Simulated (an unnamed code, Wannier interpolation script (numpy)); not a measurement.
**MnV: Hall response under strain**

How sensitive is the Hall response of MnV to the lattice?

Main program and level: unnamed code; PBE, plane waves, spinors with spin–orbit coupling; Wannier interpolation.

This is a report of a sequence of runs, with most program output left out.

## Step 1: Set-up

It takes space group Cmmm (No. 65, orthorhombic). Conventional cell: a = 2.878 Å, b = 4.167 Å, c = 3.969 Å, α = 90.00°, β = 90.00°, γ = 90.00°. Mn has 4 V at 2.45 Å and 4 Mn at 2.53 Å nearest. Nearest to V lie 4 Mn at 2.45 Å and 4 V at 2.53 Å. Farther neighbours are not listed.

The cell is taken from the Materials Project. The cell comes from a database of computed structures and need not be a phase that has been made.

## Step 2: Self-consistent run, the unnamed code

Without spin–orbit coupling the anomalous Hall conductivity of a collinear magnet vanishes, so the run uses two-component states. It also sets the energy scale for the windows of the Wannier step. With the coupling on, the direction of the moments lowers the symmetry and decides which components may be finite. A path through the zone is solved too, as a test for the model.

Starting order: parallel moments, majority spin along (0.00, 0.00, 1.00).

Contents of input.yaml:

```yaml
crystal:
  lattice:
    - [1.439118, -2.083578, 0.0]
    - [1.439118, 2.083578, 0.0]
    - [0.0, 0.0, 3.969126]
  atoms:
    - { symbol: Mn, position: [0.0, 0.0, 0.0], spin: 3.5, spin_axis: [0.0, 0.0, 1.0] }
    - { symbol: V, position: [0.5, 0.5, 0.5] }
kpoints:
  mp_grid: { grid: [9, 9, 5] }
  band_path:
    path:
      - [0.0, 0.0, 0.0]
      - [-0.5, 0.5, 0.0]
      - [-0.369265077, 0.630734923, 0.0]
      - [0.369265077, 0.369265077, 0.0]
      - [0.0, 0.0, 0.0]
      - [0.0, 0.0, 0.5]
    npoints: 15
scf:
  occupations: { method: fermi_dirac, width: 0.05 }
  n_extra_bands: 26
  max_iter: 120
hamiltonian:
  xc: pbe
  pseudopotentials: { kind: nc_fr }
magnetization:
  noncollinear: true
  spin_orbit: true
basis:
  ecutwfc: 1040.0
output:
  write_bands: true
  eigenvalues: true
checkpoint:
  write: ck
```

On the command line:

```sh
> dft run input.yaml --threads 2 --pin off --max-ram 5120MiB --backend cpu --events-out ev --progress --plain --runs-dir out
```

Run time: 2 min. Hardware: 2 threads of Arm Neoverse V2, shared host; peak memory 0.67 GiB.

This step gave:

| Property | Result |
| --- | --- |
| Fermi energy | 18.91 eV |
| magnetization | 0.09043 μB |

The largest moment ends at 0.15 μB, far under the largest typed one.

The cutoff lies under the one recommended for these potentials, to save time; total energies need not be converged at it.

## Step 3: Overlaps and projections

Hall sums need up to millions of k-points, far too many to solve directly. Wannier functions carry the Hamiltonian from a coarse mesh to any point. States in the frozen window are kept exactly on the mesh, and the wide outer window gives the s and p orbitals states to project on.

Trial orbitals: Mn 4s, Mn 4p, Mn 3d, V 4s, V 4p and V 3d (36 spinor functions). The windows are counted from the Fermi energy of the run before: outer to 47.7 eV above it, frozen to 3.0 eV.

input.yaml, the sections that differ from step 2:

```yaml
kpoints:
  mp_grid: { grid: [9, 9, 5] }
checkpoint:
  read: ck
  post_process_only: true
output:
  wannier:
    kmesh: [6, 6, 4]
    projections:
      - { species: Mn, l: s, shell: 4 }
      - { species: Mn, l: p, shell: 4 }
      - { species: Mn, l: d, shell: 3 }
      - { species: V, l: s, shell: 4 }
      - { species: V, l: p, shell: 4 }
      - { species: V, l: d, shell: 3 }
    seedname: w
    disentanglement:
      window: [11.04, 66.63]
      frozen_window: [11.04, 21.91]
      conv_tol: 1.0e-07
      mix: 1.0
    minimise: true
    conv_tol: 1.0e-05
    max_iter: 1500
    write_tb: true
    ahc: { kmesh: [18, 18, 12], sigma_tolerance_s_per_cm: 10.0 }
# crystal, scf, hamiltonian, magnetization, basis: as in step 2
```

The job ended after 5 min (2 threads; peak memory 1.7 GiB; 9.9 min of CPU time).

Numbers from this step:

```
gauge-invariant spread                         : 23.56 Å²
total spread                                   : 28.73 Å²
line searches of the spread                    : 38
subspace iterations                            : 65
mean miss of frozen states between mesh points : 0.003286 eV
```

The run warns that some states missed the solver's threshold; the test on the path below shows whether that reached the model.

## Step 4: Interpolation on dense meshes

Now the model is summed over the zone. Several meshes show the convergence; the finer ones use the symmetry of the state to skip equivalent points.

A script picks the subspace from the projections, lowers the spread by a short descent, and takes spin and orbital operators from the orthonormalised projections. Pairs of states closer than 0.02 eV are damped in the spin and orbital sums (the key broadening serves the optics alone). Meshes are rounded to multiples of the Wannier mesh, and the results are averaged over the point group, which imposes its zeros and equalities. The tops of the windows are set anew from the energies on the Wannier mesh. The key l_leaves_out drops the listed p shells from the orbital operator. Vectors are given as (σ_yz, σ_zx, σ_xy). The axis is that of the majority spin, which the programs print as a positive magnetization (up less down electrons); the magnetic moment of electrons points against their spin, so papers that count along it give the other sign.

Contents of berry.in:

```
seed = w
model = projections
fermi_energy = 18.90632
temperature = 300
threads = 2
electrons = 12
moments = 0.000 -0.000 0.152  0.000 0.000 -0.059
meshes = 12 12 8  30 30 20  42 42 28
reduce_mesh = true
outer_window = 11.04 65.54
frozen_window = 11.04 21.91
subspace_iterations = 15
spread_steps = 150
start = atomic
l_leaves_out = 2 5  # p shells of the metals
broadening = 0.2
plane = -0.5 -0.0 -0.5  1 0 0  0 0 1
plane_points = 61
node_window = 0.2
node_mesh = 14
tight_binding_limit = true
bands_file = bands.tsv
path = 0 0 0  -0.5 0.5 0  -0.36926508 0.63073492 0  0.36926508 0.36926508 0  0 0 0  0 0 0.5
check_window = 1.5
```

On the command line:

```sh
> python berry.py berry.in
```

Elapsed: 60 s, on 2 threads; peak memory 0.71 GiB; 85 s of CPU time.

The model follows the run's bands within 1.5 eV of the Fermi energy to 11 meV r.m.s. and 100 meV at worst, inside the 50 and 400 meV that were set as limits.

On the meshes from coarse to fine the Hall conductivity along the spin axis at 300 K reads 37, -26 and 48 S/cm. The last step changes it by about 154 %, so the sum is not converged.

On the meshes from coarse to fine the spin Hall component z:xy at 300 K reads -112, -88 and -114 (hbar/e) S/cm. The last step changes it by about 23 %, so the sum is not converged.

T = 300 K, mesh [42, 42, 28]. Table of anomalous Hall conductivity, xy by shift of the Fermi energy, zero at the neutral filling:

```
shift of the Fermi energy (eV)  anomalous Hall conductivity, xy (S/cm)
                         -1.50                                    39.2
                         -1.40                                   -51.6
                         -1.30                                     340
                         -1.20                                     6.3
                         -1.10                                    -151
                         -1.00                                   -98.7
                         -0.90                                    -5.8
                         -0.80                                    24.2
                         -0.65                                     220
                         -0.55                                    -7.4
                         -0.45                                     -26
                         -0.35                                     139
                         -0.25                                     189
                         -0.15                                    -113
                         -0.05                                    -5.1
                          0.00                                    47.8
                          0.05                                    21.3
                          0.15                                   -82.4
                          0.25                                   -62.6
                          0.35                                     -65
                          0.45                                   -49.6
                          0.55                                     104
                          0.65                                    37.9
                          0.80                                    -335
                          0.90                                    -100
                          1.00                                     5.9
                          1.10                                    -1.3
                          1.20                                   -14.7
                          1.30                                    -226
                          1.40                                    -167
                          1.50                                       1
```

T = 300 K, mesh [42, 42, 28]. Table of spin Hall conductivity, z:xy by shift of the Fermi energy, zero at the neutral filling:

| shift of the Fermi energy (eV) | spin Hall conductivity, z:xy ((hbar/e) S/cm) |
| --- | --- |
| -1.50 | -438 |
| -1.40 | -277 |
| -1.30 | -346 |
| -1.20 | -389 |
| -1.10 | -266 |
| -1.00 | -166 |
| -0.90 | -100 |
| -0.80 | -87.8 |
| -0.65 | -28.6 |
| -0.55 | -202 |
| -0.45 | -252 |
| -0.35 | -276 |
| -0.25 | -320 |
| -0.15 | -177 |
| -0.05 | -105 |
| 0.00 | -114 |
| 0.05 | -108 |
| 0.15 | -85.4 |
| 0.25 | -97.6 |
| 0.35 | -258 |
| 0.45 | -54.1 |
| 0.55 | -214 |
| 0.65 | -164 |
| 0.80 | -55.2 |
| 0.90 | -51.1 |
| 1.00 | -22.9 |
| 1.10 | -42.7 |
| 1.20 | -57.5 |
| 1.30 | 24.4 |
| 1.40 | 83.4 |
| 1.50 | 101 |

## Step 5: The state with spin–orbit coupling, the unnamed code

The cell is changed (volume strain +0.060, counted from the unstrained cell), and the chain is run anew.

Starting order: parallel moments, majority spin along (0.00, 0.00, 1.00).

The cell differs from the one that the last finished run ended in (a 2.532 → 2.582 Å, b 2.532 → 2.582 Å, c 3.969 → 4.047 Å).

input.yaml, the sections that differ from step 3:

```yaml
crystal:
  lattice:
    - [1.46734317, -2.12444285, 0.0]
    - [1.46734317, 2.12444285, 0.0]
    - [0.0, 0.0, 4.04697176]
  atoms:
    - { symbol: Mn, position: [0.0, 0.0, 0.0], spin: 3.5, spin_axis: [0.0, 0.0, 1.0] }
    - { symbol: V, position: [0.5, 0.5, 0.5] }
kpoints:
  mp_grid: { grid: [9, 9, 5] }
  band_path:
    path:
      - [0.0, 0.0, 0.0]
      - [-0.5, 0.5, 0.0]
      - [-0.3692650771, 0.6307349229, 0.0]
      - [0.3692650771, 0.3692650771, 0.0]
      - [0.0, 0.0, 0.0]
      - [0.0, 0.0, 0.5]
    npoints: 15
output:
  write_bands: true
  eigenvalues: true
checkpoint:
  write: ck
# scf, hamiltonian, magnetization, basis: as in step 3
```

On the command line:

```sh
> dft run input.yaml --threads 2 --pin off --max-ram 5120MiB --backend cpu --events-out ev --progress --plain --runs-dir out
```

Elapsed: 1.7 min, on 2 threads; peak memory 0.69 GiB; 3.5 min of CPU time.

This step gave:

* Fermi energy: 17.63 eV
* magnetization: 0.2515 μB

The largest moment ends at 0.53 μB, far under the largest typed one.

## Step 6: Wannier functions

The Wannier step is made anew for this run.

Trial orbitals: Mn 4s, Mn 4p, Mn 3d, V 4s, V 4p and V 3d (36 spinor functions). The windows are counted from the Fermi energy of the run before: outer to 45.9 eV above it, frozen to 3.0 eV.

input.yaml, the sections that differ from step 5:

```yaml
kpoints:
  mp_grid: { grid: [9, 9, 5] }
checkpoint:
  read: ck
  post_process_only: true
output:
  wannier:
    kmesh: [6, 6, 4]
    projections:
      - { species: Mn, l: s, shell: 4 }
      - { species: Mn, l: p, shell: 4 }
      - { species: Mn, l: d, shell: 3 }
      - { species: V, l: s, shell: 4 }
      - { species: V, l: p, shell: 4 }
      - { species: V, l: d, shell: 3 }
    seedname: w
    disentanglement: { window: [9.99, 63.54], frozen_window: [9.99, 20.63] }
# crystal, scf, hamiltonian, magnetization, basis: as in step 5
```

The job ended after 3.1 min (2 threads; peak memory 1.7 GiB; 6.1 min of CPU time).

The run warns that some states missed the solver's threshold; the test on the path below shows whether that reached the model.

The run wrote the overlaps, projections and energies for the next step.

## Step 7: Interpolation on dense meshes

The script again builds its own model from the overlaps and sums it.

Contents of berry.in:

```
seed = w
model = projections
fermi_energy = 17.63203
temperature = 300
threads = 2
electrons = 12
moments = -0.000 -0.000 0.531  -0.000 0.000 -0.260
meshes = 18 18 12  36 36 24  48 48 32
reduce_mesh = true
outer_window = 9.99 62.25
frozen_window = 9.99 20.63
subspace_iterations = 15
spread_steps = 150
start = atomic
l_leaves_out = 2 5  # p shells of the metals
broadening = 0.1
plane = -0.5 -0.0 -0.5  1 0 0  0 0 1
plane_points = 61
node_window = 0.2
node_mesh = 14
tight_binding_limit = true
bands_file = bands.tsv
path = 0 0 0  -0.5 0.5 0  -0.36926508 0.63073492 0  0.36926508 0.36926508 0  0 0 0  0 0 0.5
check_window = 1.5
```

On the command line:

```sh
> python berry.py berry.in
```

Elapsed: 78 s, on 2 threads; peak memory 0.72 GiB; 2 min of CPU time.

The model follows the run's bands within 1.5 eV of the Fermi energy to 10 meV r.m.s. and 71 meV at worst, inside the 50 and 400 meV that were set as limits.

On the meshes from coarse to fine the Hall conductivity along the spin axis at 300 K reads -138, -127 and -140 S/cm. The last step changes it by about 9 %.

On the meshes from coarse to fine the spin Hall component z:xy at 300 K reads -101, -118 and -107 (hbar/e) S/cm. The last step changes it by about 10 %.

## Step 8: SCF on spinors, the unnamed code

The cell is changed (volume strain +0.030, counted from the unstrained cell), and the chain is run anew.

Starting order: parallel moments, majority spin along (0.00, 0.00, 1.00).

The cell differs from the one that the last finished run ended in (a 2.582 → 2.557 Å, b 2.582 → 2.557 Å, c 4.047 → 4.008 Å).

input.yaml, the sections that differ from step 6:

```yaml
crystal:
  lattice:
    - [1.45336762, -2.10420883, 0.0]
    - [1.45336762, 2.10420883, 0.0]
    - [0.0, 0.0, 4.00842683]
  atoms:
    - { symbol: Mn, position: [0.0, 0.0, 0.0], spin: 3.5, spin_axis: [0.0, 0.0, 1.0] }
    - { symbol: V, position: [0.5, 0.5, 0.5] }
kpoints:
  mp_grid: { grid: [9, 9, 5] }
  band_path:
    path:
      - [0.0, 0.0, 0.0]
      - [-0.5, 0.5, 0.0]
      - [-0.3692650766, 0.6307349234, 0.0]
      - [0.3692650766, 0.3692650766, 0.0]
      - [0.0, 0.0, 0.0]
      - [0.0, 0.0, 0.5]
    npoints: 15
output:
  write_bands: true
  eigenvalues: true
checkpoint:
  write: ck
# scf, hamiltonian, magnetization, basis: as in step 6
```

On the command line:

```sh
> dft run input.yaml --threads 2 --pin off --max-ram 5120MiB --backend cpu --events-out ev --progress --plain --runs-dir out
```

Run time: 1.9 min. Hardware: 2 threads; peak memory 0.68 GiB.

Read from the output:

```
Fermi energy  : 18.25 eV
magnetization : 0.1446 μB
```

The largest moment ends at 0.27 μB, far under the largest typed one.

## Step 9: The Wannier set

Trial orbitals: Mn 4s, Mn 4p, Mn 3d, V 4s, V 4p and V 3d (36 spinor functions). The windows are counted from the Fermi energy of the run before: outer to 46.8 eV above it, frozen to 3.0 eV.

input.yaml, the sections that differ from step 8:

```yaml
kpoints:
  mp_grid: { grid: [9, 9, 5] }
checkpoint:
  read: ck
  post_process_only: true
output:
  wannier:
    kmesh: [6, 6, 4]
    projections:
      - { species: Mn, l: s, shell: 4 }
      - { species: Mn, l: p, shell: 4 }
      - { species: Mn, l: d, shell: 3 }
      - { species: V, l: s, shell: 4 }
      - { species: V, l: p, shell: 4 }
      - { species: V, l: d, shell: 3 }
    seedname: w
    disentanglement: { window: [10.5, 65.05], frozen_window: [10.5, 21.25] }
# crystal, scf, hamiltonian, magnetization, basis: as in step 8
```

Elapsed: 2.9 min, on 2 threads; peak memory 1.8 GiB; 5.8 min of CPU time.

The run warns that some states missed the solver's threshold; the test on the path below shows whether that reached the model.

The run wrote the overlaps, projections and energies for the next step.

## Step 10: Berry-phase sums

Contents of berry.in:

```
seed = w
model = projections
fermi_energy = 18.25225
temperature = 300
threads = 2
electrons = 12
moments = -0.000 0.000 0.270  -0.000 0.000 -0.118
meshes = 18 18 12  36 36 24  48 48 32
reduce_mesh = true
outer_window = 10.5 63.84
frozen_window = 10.5 21.25
subspace_iterations = 15
spread_steps = 150
start = atomic
broadening = 0.1
plane = -0.0 -0.5 -0.5  0 1 0  0 0 1
plane_points = 61
node_window = 0.2
node_mesh = 14
tight_binding_limit = true
bands_file = bands.tsv
path = 0 0 0  -0.5 0.5 0  -0.36926508 0.63073492 0  0.36926508 0.36926508 0  0 0 0  0 0 0.5
check_window = 1.5
```

On the command line:

```sh
> python berry.py berry.in
```

Wall time 75 s (2 threads); peak memory 0.72 GiB; 2 min of CPU time.

The model follows the run's bands within 1.5 eV of the Fermi energy to 9.8 meV r.m.s. and 85 meV at worst, inside the 50 and 400 meV that were set as limits.

On the meshes from coarse to fine the Hall conductivity along the spin axis at 300 K reads -117, -53 and -117 S/cm. The last step changes it by about 55 %, so the sum is not converged.

On the meshes from coarse to fine the spin Hall component z:xy at 300 K reads -132, -108 and -86 (hbar/e) S/cm. The last step changes it by about 25 %, so the sum is not converged.

## Step 11: Side by side

| run | Hall conductivity along the spin axis (S/cm) | spin Hall conductivity ((hbar/e) S/cm) | miss along the path near the Fermi energy, r.m.s. (eV) | core-minutes |
| --- | --- | --- | --- | --- |
| unstrained | 48 | -114 | 0.0111 | 16 |
| volume strain +0.060 | -140 | -107 | 0.0100 | 12 |
| volume strain +0.030 | -117 | -86 | 0.00981 | 12 |

The runs together. The anomalous Hall conductivity by shift of the Fermi energy, zero at the neutral filling:

```csv
shift of the Fermi energy (eV),unstrained (S/cm),volume strain +0.060 (S/cm),volume strain +0.030 (S/cm)
-1.50,39.2,225,243
-1.40,-51.6,86.4,-159
-1.35,195,112,-16.8
-1.25,187,11,246
-1.20,6.3,44.4,112
-1.10,-151,91.2,-93.3
-1.00,-98.7,-255,-207
-0.95,-47.2,-316,-176
-0.85,26.1,-250,-137
-0.75,-11.8,-140,32.5
-0.70,101,-102,65.1
-0.60,96.3,-61.6,486
-0.55,-7.4,89.7,126
-0.45,-26,-51.2,-213
-0.35,139,116,115
-0.30,222,180,331
-0.20,18.8,77.6,-40.6
-0.10,-65.2,-71.8,-126
-0.05,-5.1,-117,-102
0.00,47.8,-140,-117
0.05,21.3,-159,-68.6
0.10,-74.4,-242,-21.9
0.20,-64.2,-286,-101
0.30,-88.7,-926,-283
0.35,-65,-900,-113
0.45,-49.6,43.9,-210
0.55,104,17.7,331
0.60,169,214,412
0.70,18.9,317,118
0.75,-118,232,-1.6
0.85,-273,233,-47.7
0.95,-18.8,60,17.8
1.00,5.9,27.1,-9.3
1.10,-1.3,-60.2,17.4
1.20,-14.7,-119,-109
1.25,-113,-157,-207
1.35,-203,-173,-110
1.40,-167,-72.1,-70.2
1.50,1,65.7,126
```

## Step 12: Results

- Hall conductivity along the spin axis, unstrained: 48 S/cm, in doubt
- Hall conductivity along the spin axis, volume strain +0.060: -140 S/cm
- Hall conductivity along the spin axis, volume strain +0.030: -117 S/cm, in doubt

The Hall conductivity along the spin axis spans -140 to 48, but some of these values are in doubt, so no trend is shown. Atoms moved with the cell and were not relaxed. At axial strain +0.020 and volume strain -0.030 the moments fell under 0.15 μB, and no Hall sum was made. In doubt for unstrained: the Hall value (not converged in the mesh) and the spin Hall value (not converged in the mesh; on the coarsest mesh the averaging over the point group removed a part that isn't small against it). In doubt for volume strain +0.030: the Hall value (not converged in the mesh) and the spin Hall value (not converged in the mesh; on the coarsest mesh the averaging over the point group removed a part that isn't small against it). The net moments of the self-consistent runs, an atom, are 0.05 μB (unstrained), 0.03 μB (axial strain +0.020), 0.13 μB (volume strain +0.060), 0.00 μB (volume strain -0.030) and 0.07 μB (volume strain +0.030). The last mesh step of the sums reaches 74 S/cm, and differences under that aren't resolved. The key l_leaves_out is set in some of the runs alone, so the orbital Hall values in their logs rest on different operators. Some of the Wannier steps also ran the program's own minimisation, which adds to their cost and isn't used in the sums. Only the intrinsic part is computed; wherever there are carriers, scattering adds side-jump and skew parts of either sign. The moments ended far under the typed ones, so the state and its Hall response may hang strongly on the settings. The cell comes from a database of computed structures and need not be a phase that has been made.

[Logs and program files are shortened in this print: banners, set-up blocks, solver, clock and traceback lines can be left out without a mark of their own.]

[Logs are printed without paths, hosts, clocks, repeated set-up lines and the standing remarks that a program may print on its own settings, such as how far it seeks lower states.]

[Hosts, paths, dates, database ids (printed as entryN), source tags and the programs' standing remarks are cut or masked in the printed files.]

[Where a cell is said to come from a database of computed structures, the database is the Materials Project.]

[Lattice constants of own cells that a recipe calls measured were typed without a cited source.]
